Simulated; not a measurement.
# Bi_C in Be2C (Fm-3m), charge −1

Aim: the structure, spin and electronic states of Bi_C in Be2C (Fm-3m) with charge −1. The model is a cell of 36 host atoms with 1 C taken out and 1 Bi put in.

Method: plane-wave PAW DFT, LDA; relaxation and single points of a defect supercell at fixed charge in a uniform background.

## 1. The structure

The cell holds 36 atoms: 24 Be, 11 C and 1 Bi. Its edges and angles: a = 6.035 Å, b = 6.035 Å, c = 9.053 Å, α = 60.0°, β = 60.0°, γ = 60.0°. It derives from Be2C (space group Fm-3m). Nearest the centre at fractional (0.500, 0.500, 0.667): Bi36 at 0.00 Å, Be26 at 1.85 Å, Be4 at 1.85 Å, Be7 at 1.85 Å, Be17 at 1.85 Å, Be22 at 1.85 Å, Be35 at 1.85 Å, Be13 at 1.85 Å. The cell carries charge −1.

Structure file:

```xyz
36
Lattice="0.0000 4.2677 4.2677 4.2677 0.0000 4.2677 6.4016 6.4016 0.0000" Properties=species:S:1:pos:R:3 pbc="T T T"
Be    3.2008    3.2008    3.2008
Be    1.0669    1.0669    1.0669
C     0.0000    0.0000    0.0000
Be    5.3347    5.3347    3.2008
Be    3.2008    3.2008    1.0669
C     2.1339    2.1339    0.0000
Be    7.4685    7.4685    3.2008
Be    5.3347    5.3347    1.0669
C     4.2677    4.2677    0.0000
Be    5.3347    3.2008    5.3347
Be    3.2008    1.0669    3.2008
C     2.1339    0.0000    2.1339
Be    7.4685    5.3347    5.3347
Be    5.3347    3.2008    3.2008
C     4.2677    2.1339    2.1339
Be    9.6024    7.4685    5.3347
Be    7.4685    5.3347    3.2008
C     6.4016    4.2677    2.1339
Be    3.2008    5.3347    5.3347
Be    1.0669    3.2008    3.2008
C     0.0000    2.1339    2.1339
Be    5.3347    7.4685    5.3347
Be    3.2008    5.3347    3.2008
C     2.1339    4.2677    2.1339
Be    7.4685    9.6024    5.3347
Be    5.3347    7.4685    3.2008
C     4.2677    6.4016    2.1339
Be    5.3347    5.3347    7.4685
Be    3.2008    3.2008    5.3347
C     2.1339    2.1339    4.2677
Be    7.4685    7.4685    7.4685
Be    5.3347    5.3347    5.3347
C     4.2677    4.2677    4.2677
Be    9.6024    9.6024    7.4685
Be    7.4685    7.4685    5.3347
Bi    6.4016    6.4016    4.2677
```

Known beforehand: the electronic dielectric constant, 6.91, and the static one, 13.69, computed on the host (DFPT, PBEsol, on the LDA cell), and a cell off the functional's own equilibrium shifts the ionic part.

The cell's shortest repeat is 6.0 Å.

## 2. Geometry, LDA

Each atom starts 0.03 Å or so off its site in a random direction: a symmetric start keeps its symmetry, and would miss off-centre moves and Jahn–Teller distortions. Forces are taken on a 2×2×2 shifted mesh. The cell holds 1 electron more than the neutral one, with a uniform background that keeps it neutral on the whole.

Contents of qm1.relax/input.yaml:

```yaml
crystal:
  lattice:
    - [0.0, 2.13386034, 2.13386034]
    - [2.13386034, 0.0, 2.13386034]
    - [2.13386034, 2.13386034, 0.0]
  atoms:
    - { symbol: Be, position: [0.75, 0.75, 0.75] }
    - { symbol: Be, position: [0.25, 0.25, 0.25] }
    - { symbol: C, position: [0.0, 0.0, 0.0] }
  supercell: [2, 2, 3]
  defects: [{ substitution: { at: 35, symbol: Bi } }]
total_charge: -1
basis:
  ecutwfc: 420
  xc_grid: 2
hamiltonian:
  xc: lda
  pseudopotentials: { kind: paw, paw: { folder: soft_1 }, xc_functional: pbe }
kpoints:
  mp_grid: { grid: [2, 2, 2], shift: [0.5, 0.5, 0.5] }
scf:
  occupations: { method: fixed }
  max_iter: 80
output:
  forces: true
  charged_corrections: { epsilon: 6.91, static_epsilon: 13.69 }
relax:
  f_tol: 0.02
  max_steps: 80
  random_displacement: { amplitude: 0.03, seed: 7127 }
checkpoint:
  write: "../qm1.relax.run"
  compress: false
  write_wavefunctions: true
  write_every: 100000
```

Started as:

```sh
> dft run input.yaml --threads 4 --pin off --max-ram 15073MiB --backend cpu --events-out ev --progress --plain --runs-dir out
```

Numbers of over 12 decimals in the logs are rounded to 6 here.

The program printed:

```text
[... repeated set-up lines and file paths are left out, and long positions are rounded to six places ...]
Engine: dft, aarch64-unknown-linux-gnu
Pseudopotentials: kind: paw
Pseudopotential: Be, paw, valence charge 2, recommended cutoff 420 eV (normal), soft_1/Be.paw
Pseudopotential: C, paw, valence charge 4, recommended cutoff 420 eV (normal), soft_1/C.paw
Pseudopotential: Bi, paw, valence charge 15, recommended cutoff 420 eV (normal), soft_1/Bi.paw
Functional definition: SPW92
  exchange = slater_x
  correlation = pw_c
Crystal: 36 atoms, lattice volume = 233.190 Å³
Basis set: ecut = 420 eV, 4543 PW (Γ), exchange–correlation on 90×90×128 points (8 copies of the dense FFT grid, shifted against one another)
Bands: 90, of which v1, the nominal top of the filled ones, is band 54 counted from 1 (53 counted from 0)
Symmetry: 1 space group operations
k-points: 4 of 8 (time reversal used)
Non-local potential: Be, projectors of the file, l = 0: 2, l = 1: 2, l = 2: 1
Non-local potential: C, projectors of the file, l = 0: 2, l = 1: 2, l = 2: 1
Non-local potential: Bi, projectors of the file, l = 0: 2, l = 1: 2, l = 2: 2, l = 3: 1
PAW form: soft (Blöchl's): semilocal exchange-correlation on the pseudo side does not see the compensation charge
PAW frozen core: Be, regenerated for the run's functional, and the local potential with it (the file was generated under x = pbe(κ = 0.804, μ = 0.219515), c = pbe(β = 0.066725))
PAW frozen core: C, regenerated for the run's functional, and the local potential with it (the file was generated under x = pbe(κ = 0.804, μ = 0.219515), c = pbe(β = 0.066725))
PAW frozen core: Bi, regenerated for the run's functional, and the local potential with it (the file was generated under x = pbe(κ = 0.804, μ = 0.219515), c = pbe(β = 0.066725))
PAW one-centre angular grid: Be, 110 points (default); XC on 64 Gauss nodes
PAW one-centre angular grid: C, 110 points (default); XC on 64 Gauss nodes
PAW one-centre angular grid: Bi, 590 points (default); XC on 64 Gauss nodes
Initial density: superposition of atomic densities (chi_scale 0.1, normalization cell, long waves kept (reshape's long-wave potential 0.10 eV rms))
Initial wavefunctions: pseudopotential atomic-orbital guess
Functional: x = slater, c = lda
SCF iter   1: F=—  HF=-16855.947464 eV  |F-HF|=—  |Δ(HF+E_count)|=         —  Δρ=8.70e-2  dr2=2.22e1  ethr=3.10e-3  ⟨swp⟩=7.8  Hψ=1642  notcnv=0  defer=130
preconditioner: auto → Resta (q_TF=auto, 2.400 Å⁻¹)  ε∞=3.9  [insulator: Δε(μ)=0.031 eV  Ē_g=14.174 eV  n_scr=44 (ndim 8)  ℏωp=24.1 eV  f_vac=0.000  ε∞_Penn≈3.9]
SCF iter   2: F=—  HF=-16849.732311 eV  |F-HF|=—  |Δ(HF+E_count)|=    6.22e0  Δρ=3.17e-2  dr2=2.38e0  ethr=3.10e-3  ⟨swp⟩=2.8  Hψ=656  notcnv=0  defer=128
SCF iter   3: F=—  HF=-16849.133751 eV  |F-HF|=—  |Δ(HF+E_count)|=   5.99e-1  Δρ=1.24e-2  dr2=3.22e-1  ethr=2.21e-3  ⟨swp⟩=3.2  Hψ=472  notcnv=0  defer=135
SCF iter   4: F=—  HF=-16849.045594 eV  |F-HF|=—  |Δ(HF+E_count)|=   8.82e-2  Δρ=1.18e-3  dr2=4.48e-3  ethr=2.98e-4  ⟨swp⟩=3.5  Hψ=441  notcnv=0  defer=136
SCF iter   5: F=—  HF=-16849.045039 eV  |F-HF|=—  |Δ(HF+E_count)|=   5.55e-4  Δρ=3.89e-4  dr2=4.56e-4  ethr=4.15e-6  ⟨swp⟩=4.2  Hψ=560  notcnv=0  defer=136
SCF iter   6: F=—  HF=-16849.045017 eV  |F-HF|=—  |Δ(HF+E_count)|=   2.14e-5  Δρ=1.15e-4  dr2=3.96e-5  ethr=4.22e-7  ⟨swp⟩=2.5  Hψ=399  notcnv=0  defer=136
SCF iter   7: F=-16849.045009 eV  HF=-16849.045009 eV  |F-HF|=3.53e-7  |Δ(HF+E_count)|=   7.80e-6  Δρ=2.52e-5  dr2=1.00e-6  ethr=9.26e-9  ⟨swp⟩=6.5  Hψ=1049  notcnv=0
SCF 1 converged in 7 iterations: F = -16849.045009 eV  dr2 = 1.00e-6
  greatest PAW one-centre occupation: 0.990 electrons in one spin orbital (limit 2), on the Bi atom at site 35 (counted from 0), in its partial waves of l = 2
relax step   1: F+E_penalty+E_count = -16849.04500907 eV  Δ(F+E_penalty+E_count) = +0.000e0 eV  max|allowed force component| = 7.140e0 eV/Å  Δτ_max = 0.0000 Å  (7 SCF iters, dr2 threshold 1.00e-5 eV, accepted)
[... the SCF cycles and remarks between the steps are left out from here to the last step ...]
relax step   2: F+E_penalty+E_count = -16859.54766372 eV  Δ(F+E_penalty+E_count) = -1.050e1 eV  max|allowed force component| = 2.583e0 eV/Å  Δτ_max = 0.1876 Å  (14 SCF iters, dr2 threshold 1.00e-4 eV, accepted)
relax step   3: F+E_penalty+E_count = -16861.82447735 eV  Δ(F+E_penalty+E_count) = -2.277e0 eV  max|allowed force component| = 1.408e0 eV/Å  Δτ_max = 0.2000 Å  (5 SCF iters, dr2 threshold 1.00e-4 eV, accepted)
relax step   4: F+E_penalty+E_count = -16862.26026300 eV  Δ(F+E_penalty+E_count) = -4.358e-1 eV  max|allowed force component| = 3.906e-1 eV/Å  Δτ_max = 0.1529 Å  (5 SCF iters, dr2 threshold 1.00e-4 eV, accepted)
relax step   5: F+E_penalty+E_count = -16862.32398927 eV  Δ(F+E_penalty+E_count) = -6.373e-2 eV  max|allowed force component| = 1.096e-1 eV/Å  Δτ_max = 0.0325 Å  (5 SCF iters, dr2 threshold 1.17e-5 eV, accepted)
relax step   6: F+E_penalty+E_count = -16862.32702976 eV  Δ(F+E_penalty+E_count) = -3.040e-3 eV  max|allowed force component| = 1.985e-2 eV/Å  Δτ_max = 0.0082 Å  (5 SCF iters, dr2 threshold 9.25e-7 eV, accepted)
iter 1 solved again at ethr=4.11e-11 eV; its pass at ethr=3.10e-3 eV (dr2=4.44e-8 eV) is discarded
SCF iter   1: F=—  HF=-16862.327030 eV  |F-HF|=—  |Δ(HF+E_count)|=         —  Δρ=4.90e-6  dr2=4.44e-8  ethr=4.11e-11  ⟨swp⟩=1.0  Hψ=908  notcnv=0  defer=117
SCF iter   2: F=-16862.327030 eV  HF=-16862.327030 eV  |F-HF|=1.57e-9  |Δ(HF+E_count)|=   5.98e-9  Δρ=2.57e-6  dr2=1.03e-8  ethr=4.11e-11  ⟨swp⟩=3.0  Hψ=739  notcnv=0
SCF 7 converged in 2 iterations: F = -16862.327030 eV  dr2 = 1.03e-8
relax step   7: F+E_penalty+E_count = -16862.32702977 eV  Δ(F+E_penalty+E_count) = -9.972e-9 eV  max|allowed force component| = 1.983e-2 eV/Å  Δτ_max = 0.0000 Å  (2 SCF iters, accepted)
NSCF: frozen V_eff on 4 k-points
the band table was solved once a step of the walk had ended and its energy, with any forces and stress, was formed, with the checks that follow a solve (2093 applications of the Hamiltonian). They found nothing against the state; [...]
SCF converged after 2 iterations
Free energy (F): -16862.327030 eV
Harris-Foulkes:  -16862.327030 eV  (|F-HF|=1.57e-9)
Internal energy: -16862.327030 eV  (E = F + TS)
E sigma→0 (E₀):  -16862.327030 eV
Fermi energy:    14.087957 eV
--- Per-component energies (eV) ---
  E_band       = 354.969526
  E_kinetic    = 1882.818531
  E_local      = -2152.247031  (includes V_loc(G=0)·N_el)
  E_nonlocal   = 784.825523
  E_hartree    = 813.693544
  E_xc         = -1208.452941
  E_vxc        = -1340.777619  (∫ρ·V_xc dr)
  E_paw        = -12691.476776  (= ΣΔE_a)
  E_vpaw       = -447.037204  (= ΣTr[D̂ρ^β])
  E_aug_tail   = 0.000367  (compensation charges beyond the density's cutoff)
  E_ewald      = -4292.901472
  E_core_change = 1.413227  (= ΣΔE_core)
  E_smearing   = -0.000000  (= −TS)
  E_closure    = 0.000000  (closes the sum)
  E_deformation_potential = -22.156593  (in the stress; not in F)
  Σ components = -16862.327030   (vs F -16862.327030, Δ=0.00e0)
--- Forces (eV/Å), atoms counted from 1 ---
  atom   1  Be    -0.00207475    -0.00328478     0.00343028
  atom   2  Be     0.00098326    -0.00170649     0.00614414
  atom   3  C     -0.00223890     0.00849490    -0.01710786
  atom   4  Be     0.00059073    -0.00103469     0.00224541
  atom   5  Be     0.00667083     0.00698944     0.00578826
  atom   6  C      0.00151952    -0.01276992     0.01982673
  atom   7  Be    -0.00234675     0.00070750    -0.00053474
  atom   8  Be    -0.00188430    -0.00438700    -0.00183559
  atom   9  C      0.00406952     0.00488223    -0.01181080
  atom  10  Be    -0.00040666     0.00205861     0.00740307
  atom  11  Be    -0.00198256     0.00473551    -0.00625449
  atom  12  C      0.00518344     0.00124039    -0.01351020
  atom  13  Be     0.00013342     0.00172715    -0.00434222
  atom  14  Be     0.00927153     0.00044078     0.00317445
  atom  15  C      0.00214216     0.00292057     0.01373075
  atom  16  Be     0.00111797    -0.00365674    -0.00398366
  atom  17  Be    -0.00910269    -0.00013353    -0.00134322
  atom  18  C     -0.00113447    -0.01517924     0.01302689
  atom  19  Be     0.00253167    -0.00019327     0.00938786
  atom  20  Be    -0.00303222    -0.00786653    -0.00282998
  atom  21  C      0.00045062     0.00689854    -0.01056898
  atom  22  Be     0.00762263     0.00091228    -0.00027118
  atom  23  Be     0.00039590     0.00572540     0.00214404
  atom  24  C     -0.00120430     0.00047276     0.01336074
  atom  25  Be    -0.01181685    -0.00323373    -0.00594081
  atom  26  Be     0.00357452    -0.00563725     0.00224878
  atom  27  C     -0.00832936    -0.00118378     0.00557451
  atom  28  Be    -0.00281182    -0.00035487    -0.00440756
  atom  29  Be     0.00074144     0.00119083    -0.00108371
  atom  30  C      0.00175905     0.00380935     0.00553158
  atom  31  Be     0.00213252     0.00318031     0.00094512
  atom  32  Be     0.00207067     0.00450879    -0.00317849
  atom  33  C      0.00118387    -0.00281171    -0.00514736
  atom  34  Be    -0.00404524    -0.00153728    -0.01039685
  atom  35  Be    -0.00130619     0.00636936    -0.00275046
  atom  36  Bi    -0.00042322    -0.00229190    -0.00666889
  max |Σ_I F_I| component: 4.99e-6 eV/Å
--- Charged-cell corrections in eV (Makov–Payne, q = -1.000 e, ε = 13.690) ---
  F (periodic)     = -16862.327030  (uncorrected; the corrections below are reported, never added to it)
  E_corr1          = +0.238149  (monopole, q²α_M/2εL)
  F Makov-Payne    = -16862.088880  (F + E_corr1; no measured alignment; for a localised charge, not one spread in a band: unchecked)
  no potential alignment in this run, which stands beside a crystal: run the host's input off dft write-host-input, and read the two finished runs by dft place-levels (neither reads a slab, a wire or a sheet, whose cell leaves a vacuum)
--- Band table (eV) ---
  k-point 0: bands = ["-10.9438", "-10.9117", "-10.9057", "-10.7037", [... 82 left out ...] "20.4625", "20.5097", "20.6403", "21.0722"]
  k-point 1: bands = ["-10.9438", "-10.9117", "-10.9057", "-10.7037", [... 82 left out ...] "20.7451", "20.9535", "20.9906", "21.0774"]
  [... further k-points left out ...]
--- Relaxed structure (7 steps of the walk, 7 accepted, 0 SCFs on fresh bases) ---
  F+E_penalty+E_count = -16862.32702977 eV   max|allowed force component| = 1.983e-2 eV/Å
  atoms:
    - { symbol: Be, position: [0.378765, 0.379813, 0.244509] }
    - { symbol: Be, position: [0.121112, 0.122090, 0.086869] }
    - { symbol: C, position: [-0.001010, 0.000255, 0.001350] }
    - { symbol: Be, position: [0.351787, 0.352765, 0.567620] }
    - { symbol: Be, position: [0.130551, 0.131482, 0.404902] }
    - { symbol: C, position: [0.000257, 0.001013, 0.332400] }
    - { symbol: Be, position: [0.350118, 0.351277, 0.964551] }
    - { symbol: Be, position: [0.118396, 0.119476, 0.760414] }
    - { symbol: C, position: [0.000564, 0.001488, 0.665708] }
    - { symbol: Be, position: [0.373757, 0.877108, 0.247152] }
    - { symbol: Be, position: [0.122648, 0.626751, 0.087049] }
    - { symbol: C, position: [-0.009834, 0.495627, 0.009905] }
    - { symbol: Be, position: [0.353838, 0.944722, 0.565660] }
    - { symbol: Be, position: [0.126374, 0.633486, 0.409508] }
    - { symbol: C, position: [0.008721, 0.505677, 0.324340] }
    - { symbol: Be, position: [0.366464, 0.873972, 0.924550] }
    - { symbol: Be, position: [0.052613, 0.648233, 0.768313] }
    - { symbol: C, position: [-4.5261433447685295e-5, 0.500339, 0.666736] }
    - { symbol: Be, position: [0.876133, 0.374720, 0.247161] }
    - { symbol: Be, position: [0.625560, 0.123811, 0.087141] }
    - { symbol: C, position: [0.494478, -0.008729, 0.009887] }
    - { symbol: Be, position: [0.943809, 0.354681, 0.565645] }
    - { symbol: Be, position: [0.632647, 0.127299, 0.409536] }
    - { symbol: C, position: [0.504670, 0.009765, 0.324379] }
    - { symbol: Be, position: [0.872824, 0.367678, 0.924623] }
    - { symbol: Be, position: [0.647260, 0.053462, 0.768258] }
    - { symbol: C, position: [0.499453, 0.000968, 0.666634] }
    - { symbol: Be, position: [0.877877, 0.878920, 0.247360] }
    - { symbol: Be, position: [0.620137, 0.621260, 0.089618] }
    - { symbol: C, position: [0.499846, 0.501034, 0.004952] }
    - { symbol: Be, position: [0.881187, 0.881982, 0.572738] }
    - { symbol: Be, position: [0.648065, 0.649117, 0.371325] }
    - { symbol: C, position: [0.499041, 0.499951, 0.329430] }
    - { symbol: Be, position: [0.868112, 0.869347, 0.929649] }
    - { symbol: Be, position: [0.648489, 0.649613, 0.766533] }
    - { symbol: Bi, position: [0.499035, 0.499895, 0.668247] }
```

Run time: 15 s. Hardware: 4 threads of Arm Neoverse V2, shared host; peak memory 0.74 GiB.

Step by step:

```
step  energy less that of the first step (eV)  largest force component (eV/Å)
   1                                   0.0000                          7.1404
   2                                 -10.5027                          2.5831
   3                                 -12.7795                          1.4080
   4                                 -13.2153                          0.3906
   5                                 -13.2790                          0.1096
   6                                 -13.2820                          0.0198
   7                                 -13.2820                          0.0198
```

The atoms that moved most (Å, from the sites as typed, ahead of the random displacement, the mean shift of all atoms taken out):

```
atom      dx      dy      dz  length
Be35   0.206   0.205   0.205   0.356
Be26  -0.193   0.211  -0.211   0.356
Be17   0.211  -0.192  -0.210   0.355
 Be7   0.200   0.200  -0.208   0.351
 Be4  -0.201  -0.200  -0.194   0.344
Be22  -0.205   0.180   0.206   0.342
Be13   0.179  -0.204   0.207   0.341
Be32  -0.192  -0.192   0.201   0.338
```

Final coordinates:

```xyz
36
Lattice="0.0000 4.2677 4.2677 4.2677 0.0000 4.2677 6.4016 6.4016 0.0000" Properties=species:S:1:pos:R:3 pbc="T T T"
Be    3.1862    3.1817    3.2374
Be    1.0771    1.0730    1.0379
C     0.0097    0.0043   -0.0032
Be    5.1392    5.1350    3.0068
Be    3.1531    3.1492    1.1183
C     2.1322    2.1290    0.0054
Be    7.6738    7.6689    2.9934
Be    5.3777    5.3731    1.0152
C     4.2679    4.2640    0.0088
Be    5.3254    3.1773    5.3383
Be    3.2320    1.0807    3.1982
C     2.1786    0.0214    2.0732
Be    7.6529    5.1312    5.5419
Be    5.3250    3.1608    3.2429
C     4.2344    2.1135    2.1953
Be    9.6484    7.4825    5.2938
Be    7.6849    5.1430    2.9910
C     6.4035    4.2680    2.1351
Be    3.1814    5.3213    5.3383
Be    1.0862    3.2276    3.1981
C     0.0260    2.1736    2.0730
Be    5.1347    7.6489    5.5416
Be    3.1650    5.3216    3.2432
C     2.1182    4.2303    2.1955
Be    7.4882    9.6440    5.2941
Be    5.1462    7.6804    2.9905
C     4.2716    6.3990    2.1357
Be    5.3345    5.3300    7.4975
Be    3.2251    3.2203    5.2979
C     2.1700    2.1649    4.2715
Be    7.4305    7.4271    7.5247
Be    5.1473    5.1428    5.5360
C     4.2425    4.2386    4.2634
Be    9.6614    9.6561    7.4150
Be    7.6794    7.6746    5.5399
Bi    6.4113    6.4076    4.2632
```

The largest force component ends at 0.0198 eV/Å, within the tolerance of 0.02 eV/Å. The energy fell by 13.28 eV, counted from the randomly displaced start.

Neighbours of Bi36 at the end:

```
atom  distance (Å)
 Be7         2.190
Be22         2.192
Be13         2.192
 Be4         2.195
Be32         2.195
Be17         2.200
Be26         2.200
Be35         2.201
```

(Part 1 of 2 ends here.)

[Logs are printed without paths, hosts, clocks, repeated set-up lines and the standing remarks that a program may print on its own settings, such as how far it seeks lower states.]

[Hosts, paths, dates, database ids (printed as entryN), source tags and the programs' standing remarks are cut or masked in the printed files.]

[A defect's name tells the site on which it was built; relaxed atoms can leave that site.]

[For some hosts the program warned that the k-mesh of the response run may be too coarse for force constants and the static dielectric constant; such warnings are not shown here.]
